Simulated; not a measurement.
# Charge state +2 of H_O in Al2O3 (R-3c), part 2 of 2

One charge state (+2) of a hydrogen on a lattice site in Al2O3 (R-3c), run in a cell of 80 host atoms with 1 O taken out and 1 H put in.

Plane-wave PAW DFT, PBEsol; relaxation and single points of a defect supercell at fixed charge in a uniform background.

So far: The structure; Relaxing the atoms, PBEsol.

### Step 3. Single point on the relaxed structure

Level of this step: plane-wave PAW DFT, PBEsol; single point of a charged defect supercell on the structure relaxed with PBEsol.

The relaxed structure is kept and the sampling changed to a 2×2×2 shifted mesh. This run also reports how far each state near the gap is spread, and the spin density at the nuclei.

The sampling is now a 2×2×2 shifted mesh.

qp2_M1.point/input.yaml

```yaml
crystal:
  checkpoint: "../qp2_M1.relax.run"
  host: checkpoint
total_charge: 2
basis:
  ecutwfc: 420
  xc_grid: 2
hamiltonian:
  xc: pbesol
kpoints:
  mp_grid: { grid: [2, 2, 2], shift: [0.5, 0.5, 0.5] }
magnetization:
  spin_polarized: true
  initial_magnetization: 1
  spin_locking: { lock_magnetization: hard }
scf:
  occupations: { method: fermi_dirac, width: 0.01 }
  max_iter: 60
output:
  forces: true
  eigenvalues: true
  charged_corrections:
    epsilon: [3.3, 3.3, 3.26]
    static_epsilon: [9.72, 9.72, 11.81]
    defect_position: [0.625, 0.278073, 0.471927]
  eigenstates: { localisation: true }
  populations: true
  efg: {}
  band_densities: [{ bands: [v1, v1] }, { bands: [c1, c1] }]
  write_density: true
  write_potential: true
  volumetric_format: npy
checkpoint:
  read: "../qp2_M1.relax.run"
  write: "../qp2_M1.point.run"
  compress: false
  write_wavefunctions: false
  write_every: 100000
```

Launch:

```console
$ dft run input.yaml --threads 8 --pin off --max-ram 22609MiB --backend cpu --events-out ev --progress --plain --runs-dir out
```

Numbers of over 12 decimals in the logs are rounded to 6 here.

The log of the run:

```text
[...]
crystal.checkpoint: the structure is that of <dir>, a `relax` run, at its step 6: its result, under pbesol at a charge of 2 e; 80 atoms read, 0 with a starting moment; crystal.structure_sha256 for this input is
[...]
Crystal: 80 atoms, lattice volume = 684.980 Å³
Basis set: ecut = 420 eV, 13367 PW (Γ), exchange–correlation on 144×144×144 points (8 copies of the dense FFT grid, shifted against one another)
Bands: 269, of which v1, the nominal top of the filled ones, is band 189 counted from 1 (188 counted from 0)
Symmetry: 1 space group operations
[...]
k-points: 4 of 8 (time reversal used)
[...]
Stability of the state it starts from, as read at its close in the collinear treatment: not read negative (Ritz values of 1 − χ₀K, real part plus size of imaginary part, from 1.0 to 1.1, by its mixing steps under no symmetry); [...]
Starting moments: Σ|m| = 1 μB on 80 of 80 sites; this step starts from the density that it was given
[...]
iter 1 solved again at ethr=6.16e-6 eV; its pass at ethr=3.10e-3 eV (dr2=2.32e-2 eV) is discarded
SCF iter   1: F=—  HF=-43300.701124 eV  |F-HF|=—  |Δ(HF+E_count)|=         —  Δρ=2.46e-3 (↑2.47e-4 ↓2.46e-3)  dr2=2.36e-2  dr2_m=9.70e-3  M=1.000 μB ∫|m|=1.076 μB  β_m=0.30  ethr=6.16e-6  ⟨swp⟩=12.9  Hψ=16295  notcnv=0  defer=2
[...]
spin=Collinear: Kerker preconditioning applied to the charge; magnetization (m = ρ↑ − ρ↓) channel mixes plain (no charge-response kernel on spin).
SCF iter   2: F=—  HF=-43300.700205 eV  |F-HF|=—  |Δ(HF+E_count)|=   9.19e-4  Δρ=1.71e-3 (↑2.32e-4 ↓1.71e-3)  dr2=1.12e-2  dr2_m=4.98e-3  M=1.000 μB ∫|m|=1.074 μB  β_m=0.61  ethr=6.16e-6  ⟨swp⟩=1.4  Hψ=2303  notcnv=0  defer=6
[...]
SCF iter  12: F=-43300.699818 eV  HF=-43300.699818 eV  |F-HF|=2.15e-9  |Δ(HF+E_count)|=   1.12e-9  Δρ=2.79e-7 (↑2.21e-7 ↓2.79e-7)  dr2=3.14e-9  dr2_m=1.41e-10  M=1.000 μB ∫|m|=1.070 μB  ethr=2.60e-12  ⟨swp⟩=6.0  Hψ=8361  notcnv=0
SCF 1 converged in 12 iterations: F = -43300.699818 eV  dr2 = 3.14e-9
[...]
SCF converged after 12 iterations
[...]
Magnetization: 1.0000 μB (189.0000 up, 188.0000 down)
Absolute magnetization: 1.0708 μB (∫|ρ↑−ρ↓|, with the PAW one-centre terms)
[...]
Per-site moments (μB) at R_I (Å): [(-0.000127369, 0.761830), (-5.6751901750439686e-5, 0.759834), (-0.000146886, 0.766431), [... 77 left out ...]
Free energy (F): -43300.699818 eV
[...]
Internal energy: -43300.693850 eV  (E = F + TS)
E sigma→0 (E₀):  -43300.696834 eV
Entropy (-TS):   -0.005968 eV (-0.075 meV/atom)
Fermi energy:    7.327493 (↑ 10.539555, ↓ 7.323701) eV
[...]
--- Forces (eV/Å), atoms counted from 1 ---
  atom   1  Al     0.05677287     0.02260206    -0.00090479
  atom   2  Al     0.01346288     0.01598442    -0.05662416
  [... 13 atoms left out ...]
  atom  16  O     -0.03439609    -0.00464500    -0.00753971
  [... 1 atom left out ...]
  atom  18  O      0.00463343    -0.00523167     0.01290407
  [... 22 atoms left out ...]
  atom  41  Al    -0.02787657     0.01164902     0.03753093
  [... 7 atoms left out ...]
  atom  49  H      0.00091119     0.00105136     0.00136011
  [... 3 atoms left out ...]
  atom  53  Al     0.00692046     0.00121087    -0.01626845
  atom  54  Al    -0.02487781    -0.04254547     0.01945435
  [... 2 atoms left out ...]
  atom  57  O      0.00887123    -0.03515320    -0.01934418
  atom  58  O      0.03459406    -0.00978604    -0.01740410
  [... 21 atoms left out ...]
  atom  80  O      0.03165322     0.03809544     0.00886175
  max |Σ_I F_I| component: 2.45e-6 eV/Å
--- PAW observables at the nuclei: V_zz in 10²¹ V/m², potentials from the cell's mean, atoms counted from 1 ---
  [... 2 lines on atoms farther from the defect left out ...]
  atom   2  Al V_zz =    +2.202171   η = 0.2697   by run symmetry: allowed
            electrostatic potential = -1231.159766 V   contact ρ = 10037.308083 e/Å³   contact ρ_s (e/Å³): all electrons -0.017421, valence -0.017393
  [... 26 lines on atoms farther from the defect left out ...]
  atom  16  O  V_zz =    -3.984204   η = 0.3270   by run symmetry: allowed
[...]
atom  18  O  V_zz =    -4.326807   η = 0.5892   by run symmetry: allowed
[...]
atom  41  Al V_zz =    +2.176444   η = 0.2605   by run symmetry: allowed
[...]
atom  49  H  V_zz =    +0.451855   η = 0.9560   by run symmetry: allowed
[...]
atom  53  Al V_zz =    +1.788032   η = 0.2491   by run symmetry: allowed
[...]
atom  54  Al V_zz =    +1.783605   η = 0.2208   by run symmetry: allowed
[...]
atom  57  O  V_zz =    -3.442610   η = 0.5317   by run symmetry: allowed
[...]
atom  58  O  V_zz =    -4.347532   η = 0.5945   by run symmetry: allowed
[...]
atom  80  O  V_zz =    -3.974081   η = 0.3271   by run symmetry: allowed
[...]
F Makov-Payne    = n/a  (the rows are of the electrons' constant alone; dft place-levels tells what screens the charge)
[...]
--- Band table (eV; the first three rows and the last of 8) ---
[...]
[... further k-points left out ...]
--- Löwdin populations: 80 sites ---
  site symbol       q [e]    m [muB]
     0     Al      1.7157    -0.0025
     1     Al      1.7672    -0.0014
  [... 13 atoms left out ...]
    15      O      6.7591     0.0093
  [... 1 atom left out ...]
    17      O      6.7531     0.0189
  [... 22 atoms left out ...]
    40     Al      1.7679    -0.0014
  [... 7 atoms left out ...]
    48      H      1.2126     0.0045
  [... 3 atoms left out ...]
    52     Al      1.7289    -0.0016
    53     Al      1.7291    -0.0016
  [... 2 atoms left out ...]
    56      O      6.7631     0.0179
    57      O      6.7535     0.0182
  [... 21 atoms left out ...]
    79      O      6.7591     0.0092
  spilling = 0.007939 (of n_electrons = 377.000000)
--- Band densities, each state counted as filled ---
  window                                       electrons  max residual (eV)  cut levels
  bands: [v1, v1]                    1.000000 + 1.000000             1.9e-6           0
  bands: [c1, c1]                    1.000000 + 1.000000             8.0e-5           0
```

Wall time 1.7 min (8 threads of Arm Neoverse V2, shared host); peak memory 6.4 GiB.

Reading the cycles: dr2 is the Hartree energy of the density residual (eV), the measure of convergence; HF is the Harris–Foulkes estimate of the energy, which meets the free energy F at convergence.

Under PBEsol at a 2×2×2 shifted mesh the largest force component on this structure is 0.08 eV/Å.

From eigenstates.tsv, first k-point; energies on the run's zero. The participation number counts the atoms that a state is spread over, of 80; bands count from 0.

```csv
spin,band,energy (eV),occupation,participation,largest share on,share
down,181,7.145,1.00,41.7,O70,0.05
down,182,7.153,1.00,46.1,O19,0.04
down,183,7.167,1.00,31.9,O27,0.07
down,184,7.194,1.00,42.6,O5,0.05
down,185,7.200,1.00,41.4,O19,0.05
down,186,7.230,1.00,36.2,O38,0.05
down,187,7.346,0.10,43.7,O66,0.04
down,188,7.380,0.00,45.0,O70,0.04
down,189,13.758,0.00,40.6,H49,0.10
down,190,14.114,0.00,16.5,H49,0.18
down,191,14.532,0.00,9.8,H49,0.25
up,183,7.127,1.00,32.2,O27,0.07
up,184,7.155,1.00,42.7,O5,0.05
up,185,7.159,1.00,40.3,O19,0.05
up,186,7.194,1.00,37.9,H49,0.06
up,187,7.303,1.00,44.7,O66,0.04
up,188,7.331,1.00,46.6,O70,0.03
up,189,13.747,0.00,41.3,H49,0.10
up,190,14.104,0.00,16.3,H49,0.18
up,191,14.525,0.00,9.8,H49,0.25
up,192,14.991,0.00,21.0,H49,0.17
up,193,15.568,0.00,48.7,H49,0.09
```

Löwdin populations of the atoms near the centre, and their excess over far atoms of the same element, which can also hold differences between inequivalent host sites (the log counts sites from 0):

```csv
atom,distance from the centre (Å),electrons,excess
H49,0.11,1.213,-
Al2,1.96,1.767,0.049
Al41,1.96,1.768,0.050
Al54,2.07,1.729,0.011
Al53,2.08,1.729,0.011
O16,2.47,6.759,0.001
O80,2.47,6.759,0.001
O58,2.59,6.753,-0.005
```

The atoms' spheres hold 0.89 of the 1 μB, none over 0.03 μB.

Isotropic hyperfine couplings from the contact spin densities (Fermi contact term with core polarisation, no dipolar part), the largest:

```csv
atom,isotope,distance from the centre (Å),contact spin density (e/Å³),A (MHz)
H49,1H,0.11,0.0131,8.7
Al31,27Al,5.40,-0.0299,-5.2
Al22,27Al,5.39,-0.0299,-5.2
Al72,27Al,5.39,-0.0299,-5.2
Al51,27Al,5.38,-0.0298,-5.2
Al43,27Al,5.09,-0.0291,-5.0
Al12,27Al,4.68,-0.0290,-5.0
Al24,27Al,5.27,-0.0287,-5.0
Al61,27Al,4.69,-0.0285,-4.9
Al23,27Al,5.26,-0.0285,-4.9
```

Spin density in the ac plane at fractional y = 0.278, through the centre, with atoms of Al and O and H within 0.45 Å of it.

Ten even steps from '0' (-0.03 × 1e-2 e/Å³) to '9' (2.69 × 1e-2 e/Å³), each cell a mean:
```
00155000002410000392000014300
00014200000000000046100001100
00000100000000000001100000000
00000000000000000000000000000
00000000000000000000000000000
00000000000000000000000000000
00000000000000000000000000000
00000000000000000000000000000
00000000000000000000000000000
00000000010000000000000000000
01210000023100000000000131000
00582000015300000000000144100
00176000002310000121000013100
00028400000000000011000000000
00001100000000000000000000000
00000000000000000000000000000
00000000000000000000000000000
00000000000000000000000000000
00000000000000000000000000000
00000000000000000000000000000
00000000000000000000000000000
00000000000000000000000110000
00100000023100001100000242000
00241000027510002740000057200
```
Columns run along a (10.3 Å), rows up along c (10.3 Å). Atoms in or near the plane, at fractional coordinates: Al at (0.32, 0.32), O at (0.38, 0.02), O at (0.13, 0.47), Al at (0.32, 0.82), O at (0.38, 0.53), O at (0.13, 0.97), Al at (0.83, 0.32), O at (0.88, 0.03), H at (0.63, 0.46), Al at (0.82, 0.82), O at (0.87, 0.53), O at (0.63, 0.97).

Valence density in the ac plane at fractional y = 0.278, through the centre, with atoms of Al and O and H within 0.45 Å of it. It is the smooth field of the valence electrons, not physical close to the nuclei.

Ten steps, logarithmic in the rise over the least value, from '0' (0.0 e/Å³) to '9' (6.9 e/Å³), each cell a mean:
```
35899753357764246999633467753
23579863234554224688743245543
21245654212333212356543113332
32212332200122222112332101222
44321011111123344310011111223
45542000012223355531000122223
34553100011222245542100012222
23343210001122223443210001111
12222222221111112222222211111
23332223444211111111234443111
35664223577532122221234676422
36898533478753223443224688642
35899753357764223565322467753
23578863234554212355422245543
21245653212333211123322123332
32212232100122332111111101222
44421011111123344310001111123
45542000112222355531000122223
34553100011222235542100012222
22343210001111123443110001122
12222222211111112222222211111
23332223443211223322234443111
35664223576532246653234676422
36898533578753357986424688642
```
Columns run along a (10.3 Å), rows up along c (10.3 Å). Atoms in or near the plane, at fractional coordinates: Al at (0.32, 0.32), O at (0.38, 0.02), O at (0.13, 0.47), Al at (0.32, 0.82), O at (0.38, 0.53), O at (0.13, 0.97), Al at (0.83, 0.32), O at (0.88, 0.03), H at (0.63, 0.46), Al at (0.82, 0.82), O at (0.87, 0.53), O at (0.63, 0.97).

Electrostatic potential energy in the ac plane at fractional y = 0.278, through the centre, with atoms of Al and O and H within 0.45 Å of it. With pseudopotentials it is smooth inside the atoms' cores, unlike the true potential.

Ten even steps from '0' (-26 eV) to '9' (13 eV), each cell a mean:
```
87200278873258885000688852378
88730166567788888510375567788
99997676445689999986775455789
99999997555468999999985565579
99999998655457899999997555468
87899999875557887899999865568
88778999998878887678999998888
98766799999999988667899999999
99765689999999998766789999999
99876678989999999876789899999
98568788744799999988888536889
85002788830278888668888501588
87200278873258888405888842478
88730166567788889855876567788
99997675454689999999875445789
99999986566468999999986455579
89999998655457899999998555458
87799999875557887899999865557
88778999998778887778999998778
98766799999999987667899999999
99765689999999998655789999999
99876678999999999866689999999
98668788845788996578788536889
86002788830278882015888601588
```
Columns run along a (10.3 Å; values clipped at the 3rd and 97th percentile), rows up along c (10.3 Å). Atoms in or near the plane, at fractional coordinates: Al at (0.32, 0.32), O at (0.38, 0.02), O at (0.13, 0.47), Al at (0.32, 0.82), O at (0.38, 0.53), O at (0.13, 0.97), Al at (0.83, 0.32), O at (0.88, 0.03), H at (0.63, 0.46), Al at (0.82, 0.82), O at (0.87, 0.53), O at (0.63, 0.97).

From the caveats of place-levels on the PBEsol run of this state at a 2×2×2 shifted mesh, each cut to its opening words:

- charge +2 (1 μB): it parts from the run at its places by a charge that spreads by about 2.6 Å along one vector (1.4 Å or more is wide), by its potential at epsilon [3.3, 3.3, [...]
- charge +2 (1 μB): a band-filling correction moves a carrier to the host's band edge, which changes its energy by -0.514 eV
- charge +2 (1 μB): its moments are held at its close (magnetization.spin_locking), by a field of 0.004 eV a Bohr magneton, and its energy and levels are of the state that this [...]

### Step 4. Results

```json
{
 "charge": "+2",
 "total moment": "1.00 μB, locked in the input",
 "energy gained in the first finished relaxation of this state as set up": "2.64 eV, from the randomly displaced start",
 "largest displacement from the ideal sites": "0.10 Å",
 "neighbours of H49": "Al 1.91, Al 1.91, Al 2.15, Al 2.15, O 2.56, O 2.56, O 2.62, O 2.62 Å",
 "move of H49 off its site": "0.10 Å",
 "states at the filling edge": "filled in part"
}
```

In words: At charge +2 the cell relaxes by 2.64 eV from its start (a figure that depends in part on that start) in its first finished relaxation; after the last one (PBEsol) atoms stand up to 0.10 Å from the ideal sites. place-levels (PBEsol) holds charge +2 at 1 μB, and puts (+2/+1) at 0.00 eV (with band filling) above the valence top, with a gap of 6.03 eV. The energy fell by 2.637 eV from the randomly displaced start; against the sites as typed, H49 ends farthest off, by 0.10 Å, once the mean shift is taken out. Against a neutral run at the same places, place-levels reads the difference in charge as wide (2.64 Å where it is widest against the cell, wide from 1.36 Å); the carrier so read can be that of either run. Under PBEsol at a 2×2×2 shifted mesh, some levels at the filling edge are filled in part, under a smearing of 0.01 eV. Under PBEsol at a 2×2×2 shifted mesh, the place-levels run that reads this state adds a band-filling term of -0.51 eV, which it does where it finds carriers beyond a band edge of the host. Under PBEsol the spin or a carrier reads as spread out; as far as it is, those hyperfine couplings shrink as the cell grows and aren't those of a centre alone. Keep in mind: PBEsol makes the gap too small and tends to spread out bound carriers.

[Logs are printed without paths, hosts, clocks, repeated set-up lines and the standing remarks that a program may print on its own settings, such as how far it seeks lower states.]

[Hosts, paths, dates, database ids (printed as entryN), source tags and the programs' standing remarks are cut or masked in the printed files.]

[A defect's name tells the site on which it was built; relaxed atoms can leave that site.]

[For some hosts the program warned that the k-mesh of the response run may be too coarse for force constants and the static dielectric constant; such warnings are not shown here.]
